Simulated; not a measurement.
# 2H-WS2 monolayer in a perpendicular field

Wanted: the out-of-plane response of the 2H-WS2 monolayer. A positive field points along +c.

Program: an electronic-structure code. Level of theory: plane-wave DFT, PBE-D3(BJ), built-in PAW. Results are calculated unless marked as measured.

**Measured values to reproduce.**

For WS2, single layer (single layer on SiO2, quoted from earlier measurement), “Imaging microscopic electronic contrasts at the interface of single-layer WS2 with oxide and boron nitride substrates” (2019, arxiv:1903.10400) quotes earlier work: band gap (quasiparticle band gap) 2.4 eV [literature measured value used as input for band alignment; WS2 supported on SiO2, so …].

**1. The starting structure**

The cell holds 3 atoms: 2 S and 1 W. Cell: a = 3.180 Å, b = 3.180 Å, c = 37.976 Å, α = 90.0°, β = 90.0°, γ = 120.0°. Vacuum lies along c.

**2. Relaxation**

The starting cell is a guess, so the in-plane lattice and the atoms are relaxed first, with the slab cut off from its images along the normal.

The input, input.yaml:

```yaml
crystal:
  lattice:
    - [3.18, 0.0, 0.0]
    - [-1.59, 2.753960784, 0.0]
    - [0.0, 0.0, 37.9756202327]
  atoms:
    - { symbol: S, position: [0.3333333333, 0.6666666667, 0.4542387957] }
    - { symbol: W, position: [0.0, 0.0, 0.5] }
    - { symbol: S, position: [0.3333333333, 0.6666666667, 0.5457612043] }
  periodic: [true, true, false]
kpoints:
  mp_grid: { grid: [12, 12, 1] }
hamiltonian:
  xc: pbe
  dispersion: d3bj
scf:
  occupations: { method: fermi_dirac, width: 0.05 }
  convergence: { dr2_threshold: 1.0e-09 }
relax:
  f_tol: 0.004
  max_steps: 90
  cell: {}
output:
  write_potential: true
  write_density: true
  volumetric_format: npy
```

Started as:

```sh
> dft run input.yaml --threads 2 --pin off --max-ram 3072MiB --backend cpu --events-out ev --progress --plain --runs-dir out
```

Numbers of over 12 decimals in the logs are rounded to 6 here.

What it wrote:

```text
Warning: relax.cell: scf.convergence.dr2_threshold = 1e-9 eV is looser than the 1.65205205769e-10 eV advised for a relaxation that steers and ends on the stress (1e-10 eV for each atom of the cell: 3, times the square of relax.cell.stress_2d_tol = 0.05 N/m over 13.5 Å (the atoms' height at the walk's start and 5 Å past either face), 3.710e-2 GPa, over a crystal's default 0.05). What an SCF threshold leaves in a stress goes as its square root, and in the free energy as the threshold itself, and one threshold admits the most on a small cell: [figures from the program's tests cut] Set scf.convergence.dr2_threshold to 1.65205205769e-10 eV or tighter. [rest of the remark cut]
Engine: dft, aarch64-unknown-linux-gnu
Pseudopotentials: kind: paw
Pseudopotential: S, paw, valence charge 6, recommended cutoff 420 eV (normal), S.paw
Pseudopotential: W, paw, valence charge 14, recommended cutoff 420 eV (normal), W.paw
Functional definition: PBE
  parameter kappa = 0.804
  parameter beta = 0.066725
  exchange = pbe_x(kappa = kappa, mu = beta*pi^2/3)
  correlation = pbe_c(beta = beta)
Crystal: 3 atoms, lattice volume = 332.575 Å³
Basis set: ecut = 420 eV, 6523 PW (Γ), exchange–correlation on 48×48×512 points (8 copies of the dense FFT grid, shifted against one another)
Bands: 17, of which v1, the nominal top of the filled ones, is band 13 counted from 1 (12 counted from 0)
Symmetry: 12 space group operations
Space group: P-6m2 (ITA 187), of the structure as read, at distance tolerance 6.9e-5 Å
k-points: 19 of 144 (time reversal used)
Non-local potential: S, projectors of the file, l = 0: 2, l = 1: 2, l = 2: 2
Non-local potential: W, projectors of the file, l = 0: 3, l = 1: 2, l = 2: 2, l = 3: 1
PAW form: soft (Blöchl's): semilocal exchange-correlation on the pseudo side does not see the compensation charge
PAW one-centre angular grid: S, 110 points (default); XC on 64 Gauss nodes
PAW one-centre angular grid: W, 590 points (default); XC on 64 Gauss nodes
Initial density: superposition of atomic densities (neutral atoms: chi_scale 0, normalization atom), corrected by the library's trained network
Initial wavefunctions: pseudopotential atomic-orbital guess
Functional: x = pbe(κ = 0.804, μ = 0.219515), c = pbe(β = 0.066725)
SCF iter   1: F=—  HF=-12191.857137 eV  |F-HF|=—  |Δ(HF+E_count)|=         —  Δρ=2.09e-3  dr2=5.16e-3  ethr=1.77e-3  ⟨swp⟩=14.2  Hψ=3077  notcnv=0
preconditioner: auto → Resta (q_TF=auto, 1.784 Å⁻¹)  ε∞=2.2  [insulator: Δε(μ)=1.417 eV  Ē_g=7.998 eV  σ=0.050 eV  W_gap=1.00  n_scr=20 (ndim 8)  ℏωp=8.6 eV  f_vac=0.802  D(μ)=0.00/eV (n_scr^D=0)  ε∞_Penn≈2.2  vacuum switching on, ρ_ref=4.6e-3 e/Å³]
SCF iter   2: F=—  HF=-12191.863565 eV  |F-HF|=—  |Δ(HF+E_count)|=   6.43e-3  Δρ=1.13e-3  dr2=1.61e-3  ethr=1.99e-5  ⟨swp⟩=3.4  Hψ=1000  notcnv=0
SCF iter   3: F=—  HF=-12191.867111 eV  |F-HF|=—  |Δ(HF+E_count)|=   3.55e-3  Δρ=7.27e-4  dr2=6.70e-3  ethr=6.19e-6  ⟨swp⟩=3.8  Hψ=748  notcnv=0  recentre
SCF iter   4: F=—  HF=-12191.866297 eV  |F-HF|=—  |Δ(HF+E_count)|=   8.14e-4  Δρ=6.47e-5  dr2=7.61e-6  ethr=6.19e-6  ⟨swp⟩=2.1  Hψ=465  notcnv=0
SCF iter   5: F=—  HF=-12191.866284 eV  |F-HF|=—  |Δ(HF+E_count)|=   1.29e-5  Δρ=2.06e-5  dr2=1.02e-6  ethr=2.93e-8  ⟨swp⟩=4.4  Hψ=881  notcnv=0
SCF iter   6: F=—  HF=-12191.866285 eV  |F-HF|=—  |Δ(HF+E_count)|=   5.31e-7  Δρ=3.76e-6  dr2=9.52e-8  ethr=3.93e-9  ⟨swp⟩=3.3  Hψ=686  notcnv=0
SCF iter   7: F=—  HF=-12191.866285 eV  |F-HF|=—  |Δ(HF+E_count)|=   1.19e-7  Δρ=1.13e-6  dr2=5.86e-9  ethr=3.66e-10  ⟨swp⟩=3.2  Hψ=637  notcnv=0
SCF iter   8: F=-12191.866285 eV  HF=-12191.866285 eV  |F-HF|=3.61e-9  |Δ(HF+E_count)|=  3.11e-10  Δρ=3.64e-7  dr2=6.91e-10  ethr=3.85e-12  ⟨swp⟩=13.9  Hψ=2953  notcnv=0
SCF 1 converged in 8 iterations: F = -12191.866285 eV  dr2 = 6.91e-10
  greatest PAW one-centre occupation: 1.000 electrons in one spin orbital (limit 2), on the W atom at site 1 (counted from 0), in its partial waves of l = 0
relax step   1: F+E_penalty+E_count = -12191.86628501 eV  Δ(F+E_penalty+E_count) = +0.000e0 eV  max|allowed force component| = 2.673e0 eV/Å  Δτ_max = 0.0000 Å  P = -6.287 N/m  Ω = 332.575 Å³  fix = [c, alpha, beta]  reactions: c -0.000 N/m  (8 SCF iters, accepted)
Crystal: 3 atoms, lattice volume = 330.746 Å³
Basis set: ecut = 420 eV, 6451 PW (Γ), exchange–correlation on 48×48×512 points (8 copies of the dense FFT grid, shifted against one another)
Initial density: handed on by an earlier stage of this run
Initial wavefunctions: those handed on with the density
iter 1 solved again at ethr=9.47e-4 eV; its pass at ethr=3.10e-3 eV (dr2=2.46e-1 eV) is discarded
SCF iter   1: F=—  HF=-12192.392179 eV  |F-HF|=—  |Δ(HF+E_count)|=         —  Δρ=6.86e-3  dr2=2.56e-1  ethr=9.47e-4  ⟨swp⟩=1.8  Hψ=3445  notcnv=0
preconditioner: auto → Resta (q_TF=auto, 1.786 Å⁻¹)  ε∞=2.0  [insulator: Δε(μ)=1.633 eV  Ē_g=8.783 eV  σ=0.050 eV  W_gap=1.00  n_scr=20 (ndim 8)  ℏωp=8.7 eV  f_vac=0.815  D(μ)=0.00/eV (n_scr^D=0)  ε∞_Penn≈2.0  vacuum switching on, ρ_ref=5.6e-3 e/Å³]
SCF iter   2: F=—  HF=-12192.368758 eV  |F-HF|=—  |Δ(HF+E_count)|=   2.34e-2  Δρ=4.27e-3  dr2=1.63e-1  ethr=9.47e-4  ⟨swp⟩=3.7  Hψ=704  notcnv=0
SCF iter   3: F=—  HF=-12192.342614 eV  |F-HF|=—  |Δ(HF+E_count)|=   2.61e-2  Δρ=2.10e-3  dr2=1.27e-2  ethr=6.28e-4  ⟨swp⟩=3.2  Hψ=693  notcnv=0
SCF iter   4: F=—  HF=-12192.340150 eV  |F-HF|=—  |Δ(HF+E_count)|=   2.46e-3  Δρ=4.25e-4  dr2=5.11e-4  ethr=4.88e-5  ⟨swp⟩=3.2  Hψ=654  notcnv=0
SCF iter   5: F=—  HF=-12192.340124 eV  |F-HF|=—  |Δ(HF+E_count)|=   2.62e-5  Δρ=1.16e-4  dr2=4.93e-5  ethr=1.97e-6  ⟨swp⟩=3.6  Hψ=734  notcnv=0
SCF iter   6: F=—  HF=-12192.340071 eV  |F-HF|=—  |Δ(HF+E_count)|=   5.31e-5  Δρ=2.68e-5  dr2=2.80e-6  ethr=1.89e-7  ⟨swp⟩=3.6  Hψ=706  notcnv=0
SCF iter   7: F=—  HF=-12192.340071 eV  |F-HF|=—  |Δ(HF+E_count)|=   1.48e-7  Δρ=6.81e-6  dr2=1.29e-7  ethr=1.08e-8  ⟨swp⟩=3.4  Hψ=699  notcnv=0
SCF iter   8: F=—  HF=-12192.340071 eV  |F-HF|=—  |Δ(HF+E_count)|=   1.09e-8  Δρ=1.04e-6  dr2=3.03e-9  ethr=4.97e-10  ⟨swp⟩=3.7  Hψ=772  notcnv=0
SCF iter   9: F=-12192.340071 eV  HF=-12192.340071 eV  |F-HF|=2.84e-10  |Δ(HF+E_count)|=  8.04e-10  Δρ=2.81e-7  dr2=2.92e-10  ethr=3.85e-12  ⟨swp⟩=13.9  Hψ=2924  notcnv=0
SCF 2 converged in 9 iterations: F = -12192.340071 eV  dr2 = 2.92e-10
relax step   2: F+E_penalty+E_count = -12192.34007130 eV  Δ(F+E_penalty+E_count) = -4.738e-1 eV  max|allowed force component| = 5.970e-1 eV/Å  Δτ_max = 0.1949 Å  P = +0.572 N/m  Ω = 330.746 Å³  energy of the carried Pulay correction = +4.442e-5 eV  fix = [c, alpha, beta]  reactions: c +0.000 N/m  (9 SCF iters, accepted)
Crystal: 3 atoms, lattice volume = 328.343 Å³
Basis set: ecut = 420 eV, 6343 PW (Γ), exchange–correlation on 48×48×512 points (8 copies of the dense FFT grid, shifted against one another)
iter 1 solved again at ethr=2.69e-5 eV; its pass at ethr=3.10e-3 eV (dr2=6.99e-3 eV) is discarded
SCF iter   1: F=—  HF=-12192.359173 eV  |F-HF|=—  |Δ(HF+E_count)|=         —  Δρ=1.35e-3  dr2=6.42e-3  ethr=2.69e-5  ⟨swp⟩=3.3  Hψ=3310  notcnv=0
preconditioner: auto → Resta (q_TF=auto, 1.788 Å⁻¹)  ε∞=2.0  [insulator: Δε(μ)=1.955 eV  Ē_g=8.758 eV  σ=0.050 eV  W_gap=1.00  n_scr=20 (ndim 8)  ℏωp=8.7 eV  f_vac=0.810  D(μ)=0.00/eV (n_scr^D=0)  ε∞_Penn≈2.0  vacuum switching on, ρ_ref=5.6e-3 e/Å³]
SCF iter   2: F=—  HF=-12192.358280 eV  |F-HF|=—  |Δ(HF+E_count)|=   8.93e-4  Δρ=6.86e-4  dr2=3.57e-3  ethr=2.47e-5  ⟨swp⟩=2.4  Hψ=538  notcnv=0
SCF iter   3: F=—  HF=-12192.357804 eV  |F-HF|=—  |Δ(HF+E_count)|=   4.76e-4  Δρ=4.60e-4  dr2=8.94e-4  ethr=1.37e-5  ⟨swp⟩=2.9  Hψ=563  notcnv=0
SCF iter   4: F=—  HF=-12192.357687 eV  |F-HF|=—  |Δ(HF+E_count)|=   1.16e-4  Δρ=2.20e-4  dr2=2.00e-4  ethr=3.44e-6  ⟨swp⟩=2.3  Hψ=451  notcnv=0
SCF iter   5: F=—  HF=-12192.357663 eV  |F-HF|=—  |Δ(HF+E_count)|=   2.41e-5  Δρ=4.15e-5  dr2=4.03e-6  ethr=7.71e-7  ⟨swp⟩=3.3  Hψ=566  notcnv=0
SCF iter   6: F=—  HF=-12192.357644 eV  |F-HF|=—  |Δ(HF+E_count)|=   1.95e-5  Δρ=1.31e-5  dr2=1.08e-6  ethr=1.55e-8  ⟨swp⟩=3.5  Hψ=738  notcnv=0
SCF iter   7: F=—  HF=-12192.357643 eV  |F-HF|=—  |Δ(HF+E_count)|=   1.29e-7  Δρ=1.74e-6  dr2=1.64e-8  ethr=4.16e-9  ⟨swp⟩=2.9  Hψ=561  notcnv=0
SCF iter   8: F=-12192.357643 eV  HF=-12192.357643 eV  |F-HF|=7.42e-10  |Δ(HF+E_count)|=   1.78e-9  Δρ=4.08e-7  dr2=3.93e-10  ethr=3.85e-12  ⟨swp⟩=12.3  Hψ=3385  notcnv=0
SCF 3 converged in 8 iterations: F = -12192.357643 eV  dr2 = 3.93e-10
relax step   3: F+E_penalty+E_count = -12192.35764346 eV  Δ(F+E_penalty+E_count) = -1.757e-2 eV  max|allowed force component| = 1.366e-1 eV/Å  Δτ_max = 0.0400 Å  P = -0.304 N/m  Ω = 328.343 Å³  energy of the carried Pulay correction = +1.032e-4 eV  fix = [c, alpha, beta]  reactions: c -0.000 N/m  (8 SCF iters, accepted)
[...]
relax step   4: F+E_penalty+E_count = -12192.35859430 eV  Δ(F+E_penalty+E_count) = -9.508e-4 eV  max|allowed force component| = 4.601e-3 eV/Å  Δτ_max = 0.0065 Å  P = -0.005 N/m  Ω = 328.256 Å³  energy of the carried Pulay correction = +1.053e-4 eV  fix = [c, alpha, beta]  reactions: c -0.000 N/m  (7 SCF iters, accepted)
[...]
relax step   5: F+E_penalty+E_count = -12192.35859497 eV  Δ(F+E_penalty+E_count) = -6.750e-7 eV  max|allowed force component| = 4.107e-5 eV/Å  Δτ_max = 0.0003 Å  P = -0.000 N/m  Ω = 328.275 Å³  energy of the carried Pulay correction = +1.048e-4 eV  fix = [c, alpha, beta]  reactions: c -0.000 N/m  (5 SCF iters, accepted)
Initial wavefunctions: pseudopotential atomic-orbital guess (no wavefunctions were taken with the density)
iter 1 solved again at ethr=1.55e-7 eV; its pass at ethr=3.10e-3 eV (dr2=4.04e-5 eV) is discarded
SCF iter   1: F=—  HF=-12192.358520 eV  |F-HF|=—  |Δ(HF+E_count)|=         —  Δρ=8.53e-6  dr2=3.45e-8  ethr=1.55e-7  ⟨swp⟩=6.8  Hψ=5146  notcnv=0
SCF iter   2: F=—  HF=-12192.358480 eV  |F-HF|=—  |Δ(HF+E_count)|=   4.02e-5  Δρ=4.31e-6  dr2=9.73e-9  ethr=1.33e-10  ⟨swp⟩=5.2  Hψ=1066  notcnv=0
SCF iter   3: F=—  HF=-12192.358480 eV  |F-HF|=—  |Δ(HF+E_count)|=   7.93e-9  Δρ=1.42e-6  dr2=2.07e-8  ethr=3.74e-11  ⟨swp⟩=3.1  Hψ=659  notcnv=0
SCF iter   4: F=-12192.358480 eV  HF=-12192.358480 eV  |F-HF|=6.28e-10  |Δ(HF+E_count)|=   3.14e-9  Δρ=2.85e-7  dr2=7.45e-11  ethr=3.85e-12  ⟨swp⟩=15.4  Hψ=3560  notcnv=0
SCF 6 converged in 4 iterations: F = -12192.358480 eV  dr2 = 7.45e-11
relax step   6: F+E_penalty+E_count = -12192.35848004 eV  Δ(F+E_penalty+E_count) = +1.149e-4 eV  max|allowed force component| = 9.019e-5 eV/Å  Δτ_max = 0.0000 Å  P = +0.002 N/m  Ω = 328.275 Å³  fix = [c, alpha, beta]  reactions: c +0.000 N/m  stress off target by 1.95e-3 N/m on what of the cell is left free  SCF on the basis re-selected at this cell (its energy is not comparable with the rows above)  (4 SCF iters)
basis re-selected at this cell: Δ(F+E_penalty+E_count) = +1.149e-4 eV, ΔP = +0.002 N/m vs the last step (what re-selecting the basis moved, of the pressure what is left beyond the Pulay correction that the steps carried, after the strain that the cell walked since its last selection, with what the two solves' SCF thresholds leave and, on support functions, any second-order correction that the steps lacked; it is no m [...]
WARN: The output density's exchange-correlation potential varies sharply where the density is thin. Do not read a vacuum level from v_tot or v_xc, or from such a field of the output density. On a cell that repeats whose density bears no net charge and no dipole along the vacuum's axis use v_es (v_loc + v_h of the components); under efield.dipole_correction with no amplitude use v_es + v_field, which holds any externa [...]
SCF converged after 4 iterations
Free energy (F): -12192.358480 eV
Harris-Foulkes:  -12192.358480 eV  (|F-HF|=6.28e-10)
Internal energy: -12192.358480 eV  (E = F + TS)
E sigma→0 (E₀):  -12192.358480 eV
Fermi energy:    -4.737074 eV
--- Per-component energies (eV) ---
  E_band       = -622.085603
  E_kinetic    = 666.304670
  E_local      = -58578.154584  (includes V_loc(G=0)·N_el)
  E_nonlocal   = 57.290712
  E_hartree    = 28891.263396
  E_xc         = -462.122199
  E_vxc        = -414.961085  (∫ρ·V_xc dr)
  E_paw        = -9763.128051  (= ΣΔE_a)
  E_vpaw       = -135.091827  (= ΣTr[D̂ρ^β])
  E_aug_tail   = -0.000062  (compensation charges beyond the density's cutoff)
  E_ewald      = 26997.117277
  E_disp       = -0.929638  (pairwise vdW)
  E_smearing   = -0.000000  (= −TS)
  E_closure    = 0.000000  (closes the sum)
  Σ components = -12192.358480   (vs F -12192.358480, Δ=0.00e0)
--- Forces (eV/Å), atoms counted from 1 ---
  atom   1  S     -0.00000000    -0.00000000    -0.00009019
  atom   2  W      0.00000000     0.00000000    -0.00000000
  atom   3  S     -0.00000000    -0.00000000     0.00009019
  max |Σ_I F_I| component: 9.25e-18 eV/Å
--- 2D stress c σ (N/m, compression-positive) ---
        0.001945      -0.000000       0.000000
        0.000000       0.001945       0.000000
        0.000000       0.000000       0.000000
  P = ½ c Tr σ = 0.0019 N/m
--- Band table (eV; the first three rows and the last of 19) ---
  k-point 0: bands = [... 9 lower, -7.8800, -7.2533, -7.2533, -5.8191, -2.7468, -2.7468, -2.6149, -2.6149]
  k-point 1: bands = [... 9 lower, -8.2501, -7.4381, -7.0917, -5.8682, -2.9120, -2.8493, -2.7190, -2.5305]
  k-point 2: bands = [... 9 lower, -8.0680, -7.8681, -7.1090, -6.1103, -3.3440, -2.9422, -2.8380, -2.0373]
  k-point 18: bands = [... 9 lower, -9.5819, -8.9744, -8.1156, -5.6865, -3.7663, -2.3938, -1.6156, -0.0475]
--- Relaxed structure (5 steps of the walk, 5 accepted, 1 SCFs on fresh bases) ---
  F+E_penalty+E_count = -12192.35848004 eV   max|allowed force component| = 9.019e-5 eV/Å   (the final SCF, on the basis selected at the relaxed cell)
  cell:  # Å, volume = 328.2751 Å³
    - [3.159375, 7.632722765625614e-19, 0]
    - [-1.579688, 2.736099, 0]
    - [0, 0, 37.9756202327]
  atoms:
    - { symbol: S, position: [0.333333, 0.666667, 0.458498] }
    - { symbol: W, position: [0, -2.878355989888598e-17, 0.5] }
    - { symbol: S, position: [0.333333, 0.666667, 0.541502] }
```

It took 36 s on 2 threads of Arm Neoverse V2, shared host; peak memory 0.52 GiB.

Relaxation path:

| step | energy less that of the first step (eV) | largest force component (eV/Å) | volume (Å³) |
| --- | --- | --- | --- |
| 1 | 0.0000 | 2.6732 | 332.58 |
| 2 | -0.4738 | 0.5970 | 330.75 |
| 3 | -0.4914 | 0.1366 | 328.34 |
| 4 | -0.4923 | 0.0046 | 328.26 |
| 5 | -0.4923 | 0.0000 | 328.28 |
| 6* | -0.4922 | 0.0001 | 328.28 |

Relaxation steps marked * repeat the geometry before them on a plane-wave basis chosen anew for their cell, so energy and pressure can jump there.

The run keeps the 12 symmetry operations that it works with, so distortions that break them were not tested.

| cell as run | before | after | change |
| --- | --- | --- | --- |
| a (Å) | 3.180 | 3.159 | -0.6 % |
| b (Å) | 3.180 | 3.159 | -0.6 % |

The atoms that moved most (Å, along periodic axes as changes of fractional coordinates times the final cell, across vacuum about the mean position):

| atom | dx | dy | dz | length |
| --- | --- | --- | --- | --- |
| S1 | 0.000 | 0.000 | 0.162 | 0.162 |
| S3 | 0.000 | 0.000 | -0.162 | 0.162 |

The relaxed structure:

```xyz
3
Lattice="3.1594 0.0000 0.0000 -1.5797 2.7361 0.0000 0.0000 0.0000 37.9756" Properties=species:S:1:pos:R:3
S     0.0000    1.8241   17.4117
W     0.0000    0.0000   18.9878
S     0.0000    1.8241   20.5639
```

Numbers from this step:

```
gap on the k-mesh : 1.920 eV
```

The lattice constant a goes from 3.180 to 3.159 Å.

[end of part 1 of 2]

[Logs are printed without paths, hosts, clocks, repeated set-up lines and the standing remarks that a program may print on its own settings, such as how far it seeks lower states.]

[Hosts, paths, dates, database ids (printed as entryN), source tags and the programs' standing remarks are cut or masked in the printed files.]

[Maps of the electrostatic potential energy from the program leave out the sawtooth potential of an applied field or a dipole correction, so their vacuum need not be flat; planar profiles and work functions include it.]
